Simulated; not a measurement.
Entries from a set of simulations; values are calculated unless marked as measured. Some values are withheld and marked by numbers in brackets.

```
ZrB2 (P6/mmm): coupling and resistivity against added charge
1.0
     3.17155    0.00000    0.00000
    -1.58577    2.74664    0.00000
     0.00000    0.00000    3.54238
Zr B
1 2
Direct
  0.00000 0.00000 0.00000
  0.33333 0.66667 0.50000
  0.66667 0.33333 0.50000
# method: DFT PBE, scalar-relativistic, plane waves, PAW; PAW set soft_1
# program: unnamed code
# settings of one run: cutoff 420 eV, 9×9×6 k-mesh, Methfessel-Paxton occupations, smearing width 0.2 eV, 12×12×12 scattering mesh, 3×3×2 q-mesh, PAW set soft 1
# cost: 10 runs, 6.5 min in all on 4 threads of Arm Neoverse V2, shared host (the runs of this entry)
# notes: The program’s warnings: phonon interpolation lacks quadrupole term. The resistivity is not converged: the component that moves most changes by 15 % between the two finest meshes at 300 K. The cell is held at the neutral lattice, and the background stands in for dopants, which would also scatter. In the run quoted no mode is imaginary at the wavevectors of the 3×3×2 mesh; wavevectors off that mesh are interpolated. Only scattering by harmonic phonons counts; impurities, grain boundaries and thermal expansion are left out.
# run: PBE, q 3×3×2, k 9×9×6, scattering 12×12×12
# coupling constant λ: 0.111
# log mean phonon energy ħω_log: 43.9 meV
# states at the Fermi level: 0.133 states/eV/spin/cell
# resistivity at 300 K: [1]
# Drude plasma energy: 4.18 eV
# resistivity times mean free path: 25.2, 25.2, 25.0 × 10⁻¹⁶ Ω m² (xx, yy, zz)
# Hall coefficient at 300 K: -242, -242, -145 (field along x, y, z) × 10⁻¹¹ m³/C
# change between its two finest scattering meshes: λ 2 %, resistivity at 300 K 15 %
# time of that run: 50 s
# -0.6 electrons a cell: N(E_F), λ, ρ(300 K): 0.388 states/eV a spin, 0.281, 7.02 μΩ cm
# -0.3 electrons a cell: N(E_F), λ, ρ(300 K): 0.257 states/eV a spin, 0.193, 6.21 μΩ cm
# -0.15 electrons a cell: N(E_F), λ, ρ(300 K): 0.145 states/eV a spin, 0.107, 6.07 μΩ cm
# +0 electrons a cell: N(E_F), λ, ρ(300 K): 0.133 states/eV a spin, 0.111, 5.52 μΩ cm
# +0.15 electrons a cell: N(E_F), λ, ρ(300 K): 0.226 states/eV a spin, 0.214, 5.53 μΩ cm
# +0.3 electrons a cell: N(E_F), λ, ρ(300 K): 0.294 states/eV a spin, 0.301, 6.05 μΩ cm
# +0.6 electrons a cell: N(E_F), λ, ρ(300 K): 0.462 states/eV a spin, 0.649, 11.6 μΩ cm
```

**Question.** What are the withheld values?

[1] resistivity at 300 K (ZrB2 (P6/mmm)): 5.27, 5.27, 6.01 μΩ cm (xx, yy, zz). The high-temperature form ρ = 2π k_B T λ_tr/(ħ ε₀ ω_p²) gives 7.79 μΩ cm along x at 300 K, against 5.27 from the Boltzmann equation.

[Logs are printed without paths, hosts, clocks, repeated set-up lines and the standing remarks that a program may print on its own settings, such as how far it seeks lower states.]

[Hosts, paths, dates, database ids (printed as entryN), source tags and the programs' standing remarks are cut or masked in the printed files.]
